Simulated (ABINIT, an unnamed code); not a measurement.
# Quasiparticle gap of Sr3BiN (Pm-3m) in ABINIT

Aim: the G0W0 gap of Sr3BiN (Pm-3m) on LDA, step by step.

Method: LDA and many-body steps on it, plane waves, in ABINIT 10.8.3.

Report form: the programs' logs are mostly left out.

## (1) Set-up

The structure is cubic, space group Pm-3m (No. 221). Conventional cell: a = 5.235 Å, b = 5.235 Å, c = 5.235 Å, α = 90.00°, β = 90.00°, γ = 90.00°. Nearest to Sr lie 2 N at 2.62 Å. Nearest to Bi lie 12 Sr at 3.70 Å. Nearest to N lie 6 Sr at 2.62 Å. Farther neighbours and most contacts between anions are not listed.

As a file:

```cif
data_structure
_symmetry_space_group_name_H-M 'P 1'
_symmetry_Int_Tables_number 1
_cell_length_a 5.2349
_cell_length_b 5.2349
_cell_length_c 5.2349
_cell_angle_alpha 90.000
_cell_angle_beta 90.000
_cell_angle_gamma 90.000
_cell_volume 143.46
loop_
_atom_site_label
_atom_site_type_symbol
_atom_site_fract_x
_atom_site_fract_y
_atom_site_fract_z
_atom_site_occupancy
Sr1 Sr 0.50000 0.50000 0.00000 1
Sr2 Sr 0.00000 0.50000 0.50000 1
Sr3 Sr 0.50000 0.00000 0.50000 1
Bi4 Bi 0.00000 0.00000 0.00000 1
N5 N 0.50000 0.50000 0.50000 1
```

The cell and positions are those that the Materials Project relaxed with its own functionals (PBE, PBE+U or r2SCAN), kept fixed. Spin-orbit coupling is left out unless a step names it.

## (2) Ground state

This step: ABINIT 10.8.3; DFT, LDA, plane waves, norm-conserving pseudopotentials.

The ground-state density comes first.

The input, run.abi:

```
acell 3*1.0 Angstrom
rprim 
  5.234939930000 0.000000000000 0.000000000000
  0.000000000000 5.234939930000 0.000000000000
  0.000000000000 0.000000000000 5.234939930000
ntypat 3
znucl 38 83 7
natom 5
typat 1 1 1 2 3
xred 
  0.500000000000 0.500000000000 0.000000000000
  0.000000000000 0.500000000000 0.500000000000
  0.500000000000 0.000000000000 0.500000000000
  0.000000000000 0.000000000000 0.000000000000
  0.500000000000 0.500000000000 0.500000000000
pp_dirpath "pseudos"
pseudos "Sr.upf, Bi.upf, N.upf"
ecut 36
ngkpt 4 4 4
nshiftk 1
shiftk 0 0 0
kptopt 1
chksymbreak 0
nband 35
occopt 1
tolvrs 1e-10
nstep 60
prtwf 0
optforces 0
optstress 0
indata_prefix "in"
outdata_prefix "out"
tmpdata_prefix "tmp"
```

On the command line:

```console
$ OMP_NUM_THREADS=1 mpirun -n 8 abinit run.abi > log
```

Wall time 39 s (8 MPI ranks of Arm Neoverse V1, shared host); peak memory 0.77 GiB.

This step gave:

| Property | Result |
| --- | --- |
| total energy | -9402.3479 eV |
| gap | 0.2585 eV |
| k of the valence top | 0, 0, 0 |
| k of the conduction bottom | 0, 0, 0 |
| least direct gap | 0.2585 eV |

The gap is direct, at Γ.

## (3) Bands along the symmetry lines

Levels along a band path, at the cheap level, show where the edges lie and whether the meshes to come will hold them.

The input, run.abi:

```
acell 3*1.0 Angstrom
rprim 
  5.234939930000 0.000000000000 0.000000000000
  0.000000000000 5.234939930000 0.000000000000
  0.000000000000 0.000000000000 5.234939930000
ntypat 3
znucl 38 83 7
natom 5
typat 1 1 1 2 3
xred 
  0.500000000000 0.500000000000 0.000000000000
  0.000000000000 0.500000000000 0.500000000000
  0.500000000000 0.000000000000 0.500000000000
  0.000000000000 0.000000000000 0.000000000000
  0.500000000000 0.500000000000 0.500000000000
pp_dirpath "pseudos"
pseudos "Sr.upf, Bi.upf, N.upf"
ecut 36
iscf -2
irdden 1
kptopt 0
nkpt 50
kpt 
  0.00000000 0.00000000 0.00000000
  0.00000000 0.06250000 0.00000000
  0.00000000 0.12500000 0.00000000
  0.00000000 0.18750000 0.00000000
  0.00000000 0.25000000 0.00000000
  0.00000000 0.31250000 0.00000000
  0.00000000 0.37500000 0.00000000
  0.00000000 0.43750000 0.00000000
  0.00000000 0.50000000 0.00000000
  0.06250000 0.50000000 0.00000000
  0.12500000 0.50000000 0.00000000
  0.18750000 0.50000000 0.00000000
  0.25000000 0.50000000 0.00000000
  0.31250000 0.50000000 0.00000000
  0.37500000 0.50000000 0.00000000
  0.43750000 0.50000000 0.00000000
  0.50000000 0.50000000 0.00000000
  0.43750000 0.43750000 0.00000000
  0.37500000 0.37500000 0.00000000
  0.31250000 0.31250000 0.00000000
  0.25000000 0.25000000 0.00000000
  0.18750000 0.18750000 0.00000000
  0.12500000 0.12500000 0.00000000
  0.06250000 0.06250000 0.00000000
  0.00000000 0.00000000 0.00000000
  0.06250000 0.06250000 0.06250000
  0.12500000 0.12500000 0.12500000
  0.18750000 0.18750000 0.18750000
  0.25000000 0.25000000 0.25000000
  0.31250000 0.31250000 0.31250000
  0.37500000 0.37500000 0.37500000
  0.43750000 0.43750000 0.43750000
  0.50000000 0.50000000 0.50000000
  0.43750000 0.50000000 0.43750000
  0.37500000 0.50000000 0.37500000
  0.31250000 0.50000000 0.31250000
  0.25000000 0.50000000 0.25000000
  0.18750000 0.50000000 0.18750000
  0.12500000 0.50000000 0.12500000
  0.06250000 0.50000000 0.06250000
  0.00000000 0.50000000 0.00000000
  0.50000000 0.50000000 0.50000000
  0.50000000 0.50000000 0.43750000
  0.50000000 0.50000000 0.37500000
  0.50000000 0.50000000 0.31250000
  0.50000000 0.50000000 0.25000000
  0.50000000 0.50000000 0.18750000
  0.50000000 0.50000000 0.12500000
  0.50000000 0.50000000 0.06250000
  0.50000000 0.50000000 0.00000000
istwfk *1
nband 36
nbdbuf 2
tolwfr 1e-08
nstep 40
prtwf 0
prtvol 0
indata_prefix "in"
outdata_prefix "out"
tmpdata_prefix "tmp"
```

The job ended after 52 s (8 MPI ranks; peak memory 0.86 GiB; 6.9 min of CPU time).

Numbers from this step:

```
gap                        : 0.2585 eV
k of the valence top       : 0, 0, 0
k of the conduction bottom : 0, 0, 0
least direct gap           : 0.2585 eV
```

The gap is 0.259 eV, as in the run before at this level.

Electronic bands along the path, in eV, zero at the top of the highest filled band:

| point | band 26 | band 27 | band 28 | band 29 | band 30 | band 31 | band 32 | band 33 |
| --- | --- | --- | --- | --- | --- | --- | --- | --- |
| Γ | -0.90 | 0.00 | 0.00 | 0.00 | 0.26 | 0.26 | 0.29 | 1.32 |
| halfway | -1.04 | -1.04 | -0.44 | -0.44 | 0.73 | 0.81 | 1.53 | 2.37 |
| X | -1.20 | -1.20 | -0.65 | -0.65 | 1.48 | 1.60 | 1.86 | 2.78 |
| halfway | -1.33 | -1.32 | -1.21 | -0.80 | 1.92 | 2.31 | 2.52 | 2.76 |
| M | -1.45 | -1.45 | -1.45 | -0.92 | 1.99 | 2.82 | 2.82 | 2.85 |
| halfway | -1.21 | -1.19 | -0.87 | -0.65 | 1.19 | 1.83 | 1.94 | 2.19 |
| Γ | -0.90 | 0.00 | 0.00 | 0.00 | 0.26 | 0.26 | 0.29 | 1.32 |
| halfway | -1.87 | -1.17 | -1.09 | -1.09 | 1.83 | 1.83 | 2.05 | 2.92 |
| R | -2.38 | -1.51 | -1.51 | -1.51 | 1.82 | 1.82 | 1.82 | 2.81 |
| halfway | -1.57 | -1.42 | -1.40 | -1.25 | 2.34 | 2.36 | 2.44 | 2.57 |
| X | -1.20 | -1.20 | -0.65 | -0.65 | 1.48 | 1.60 | 1.86 | 2.78 |
| jump to R | -2.38 | -1.51 | -1.51 | -1.51 | 1.82 | 1.82 | 1.82 | 2.81 |
| halfway | -1.73 | -1.52 | -1.52 | -1.49 | 1.99 | 2.35 | 2.35 | 3.00 |
| M | -1.45 | -1.45 | -1.45 | -0.92 | 1.99 | 2.82 | 2.82 | 2.85 |

## (4) Empty states on the mesh, 2×2×2 mesh, 501 bands

The sums over transitions need many empty states on a uniform mesh; this step solves for them.

The input, run.abi:

```
acell 3*1.0 Angstrom
rprim 
  5.234939930000 0.000000000000 0.000000000000
  0.000000000000 5.234939930000 0.000000000000
  0.000000000000 0.000000000000 5.234939930000
ntypat 3
znucl 38 83 7
natom 5
typat 1 1 1 2 3
xred 
  0.500000000000 0.500000000000 0.000000000000
  0.000000000000 0.500000000000 0.500000000000
  0.500000000000 0.000000000000 0.500000000000
  0.000000000000 0.000000000000 0.000000000000
  0.500000000000 0.500000000000 0.500000000000
pp_dirpath "pseudos"
pseudos "Sr.upf, Bi.upf, N.upf"
ecut 36
ngkpt 2 2 2
nshiftk 1
shiftk 0 0 0
kptopt 1
chksymbreak 0
iscf -2
irdden 1
istwfk *1
nband 501
nbdbuf 44
tolwfr 1e-09
nstep 60
prtvol 0
indata_prefix "in"
outdata_prefix "out"
tmpdata_prefix "tmp"
```

Run time: 7.9 min. Hardware: 8 MPI ranks; peak memory 1 GiB; 63 min of CPU time.

This step gave:

```yaml
gap: 0.2585 eV
k_of_the_valence_top: 0, 0, 0
k_of_the_conduction_bottom: 0, 0, 0
least_direct_gap: 0.2585 eV
k_points_computed: 4
lowest_point_of_the_top_converged_band_above_the_valence_top: 109.1438 eV
```

On this mesh the gap is 0.259 eV.

## (5) Screening, 2×2×2 mesh, 457 bands, screening to 217.7 eV

The RPA dielectric matrix is built and inverted for each q.

This step: RPA screening on LDA, plane waves, norm-conserving pseudopotentials.

run.abi: that of step 4 with these lines changed.

```diff
@@ -23,10 +23,11 @@
 chksymbreak 0
-iscf -2
-irdden 1
 istwfk *1
-nband 501
-nbdbuf 44
-tolwfr 1e-09
-nstep 60
-prtvol 0
+occopt 1
+irdwfk 1
+optdriver 3
+nband 457
+ecuteps 8
+inclvkb 2
+awtr 1
+symchi 1
 indata_prefix "in"
```

Run time: 2.7 min. Hardware: 8 MPI ranks; peak memory 4.4 GiB; 21 min of CPU time.

Numbers from this step:

```
ε∞ with local fields, on this mesh, along the program's q direction : 764.2
the same without local fields                                       : 877.5
plasma frequency                                                    : 23.61 eV
plane waves in the screening matrix                                 : 1021
```

Local fields lower ε∞ by 13 %. The value itself is an artefact of the mesh, where one narrow direct gap carries too much weight.

## (6) Self-energy, 2×2×2 mesh, 457 bands, screening to 217.7 eV

The self-energy is evaluated for the states that the input lists, and the levels follow from it, in one-shot runs by the linearised quasiparticle equation.

This step: G0W0 on LDA, plane waves, norm-conserving pseudopotentials.

run.abi: that of step 5 with these lines changed.

```diff
@@ -26,8 +26,15 @@
 irdwfk 1
-optdriver 3
+optdriver 4
 nband 457
+gwcalctyp 0
+ecutsigx 36
+symsigma 1
+nkptgw 1
+kptgw 
+  0.0000000000 0.0000000000 0.0000000000
+bdgw 
+  27 31
 ecuteps 8
-inclvkb 2
-awtr 1
-symchi 1
+irdscr 1
+ppmodel 1
 indata_prefix "in"
```

Elapsed: 60 s, on 8 MPI ranks; peak memory 5.3 GiB; 8 min of CPU time.

Numbers from this step:

```yaml
g0w0_gap_on_the_points_computed: 0.617 eV
starting_gap_on_the_mesh: 0.2585 eV
k_of_the_valence_top: 0, 0, 0
k_of_the_conduction_bottom: 0, 0, 0
z_at_the_valence_top: 0.752
z_at_the_conduction_bottom: 0.806
least_direct_g0w0_gap_on_the_computed_points: 0.617 eV
```

The gap on the mesh goes from 0.26 eV to 0.62 eV, a correction of +0.36 eV.

Limits: finite bands, cutoff and mesh; model gap, bands may invert with spin-orbit coupling; no spin-orbit coupling; coarse k mesh. v1 is the top filled band, c1 the lowest empty one. Levels before and after the correction, in eV, zero at the valence-band top of each column:

|  | conduction bottom | valence top |
| --- | --- | --- |
| Kohn-Sham | 0.26 | 0.00 |
| G0W0 | 0.62 | 0.00 |

|  | level | energy (eV) |
| --- | --- | --- |
| Kohn-Sham | Γ v3-v1 | 0.000 |
| Kohn-Sham | Γ c1-c2 | 0.259 |
| G0W0 | Γ v3-v1 | 0.000 |
| G0W0 | Γ c1-c2 | 0.617 |

## (7) Where the time went

Times are wall times on 8 MPI ranks of Arm Neoverse V1, shared host, good to a factor of about two.

| step | time | share | memory (GiB) |
| --- | --- | --- | --- |
| ground state | 39 s | 5 % | 0.77 |
| bands along the symmetry lines | 52 s | 7 % | 0.86 |
| empty states on the mesh | 7.9 min | 60 % | 1.0 |
| screening | 2.7 min | 21 % | 4.4 |
| self-energy | 60 s | 8 % | 5.3 |

## (8) Outcome

* LDA gap: 0.26 eV, direct
* G0W0 gap on the mesh: 0.62 eV
* GW settings: 2×2×2 mesh, 457 bands, screening to 217.7 eV, Godby-Needs plasmon pole
* known limits: not at the basis limit; model gap, bands may invert with spin-orbit coupling; screening runs away on this mesh; no spin-orbit coupling; coarse k mesh

In words: G0W0 moves the gap on the mesh from 0.26 eV to 0.62 eV (+0.36 eV), with Z of 0.75 and 0.81 at the edges. Local fields lower the RPA ε∞ on this mesh from 877.48 to 764.19; a Γ-centred mesh this coarse tends to raise both, most where the direct gap is narrow, while a short band sum lowers them. Only 1 of the mesh's irreducible points was corrected, so a valley elsewhere could overtake. The dearest step here is «empty states on the mesh». Bands and cutoff are finite, so the gap is not at the basis limit. The miss can reach some tenths of an eV and take either sign; the mesh is an error of its own. In the G0W0 run levels were corrected at 1 k point alone, so a gap called «on the mesh» is the least over those, and an edge elsewhere would be missed. The 2×2×2 mesh is coarse for this cell, which bears on the long-range parts of exchange and screening. Where an edge is built on 6p states of lead, bismuth or thallium, scalar-relativistic gaps usually stand too wide, by a few tenths to over one eV. With atoms this heavy and so narrow a gap, spin-orbit coupling can invert the bands. These scalar-relativistic gaps are then model values, not to be set against experiment, and a spin-orbit change taken from DFT can't simply be added. On this mesh the RPA ε∞ passes 90, more than nearly any semiconductor shows; a coarse mesh does this where one point with a narrow direct gap carries much weight. The screening is then too strong, and the G0W0 gap should not be taken as the material's.

[Paths, hosts, dates, memory and timing lines, banners, echoed tables and standing remarks are left out of the program output.]

[Logs are printed without paths, hosts, clocks, repeated set-up lines and the standing remarks that a program may print on its own settings, such as how far it seeks lower states.]

[Runs of the session that timed out or met a known fault of the program may be left out.]

[Hosts, paths, dates, database ids (printed as entryN), source tags and the programs' standing remarks are cut or masked in the printed files.]

[G0W0 gaps are taken among the corrected bands and points alone; a level outside them can change the order at an edge.]

[Where the unnamed code stands beside ABINIT at settings called matched, ABINIT's density can come from a denser mesh and the files from another edition; pairs whose starting gaps differed by over 0.03 eV were left out, so agreement reads better than it is.]
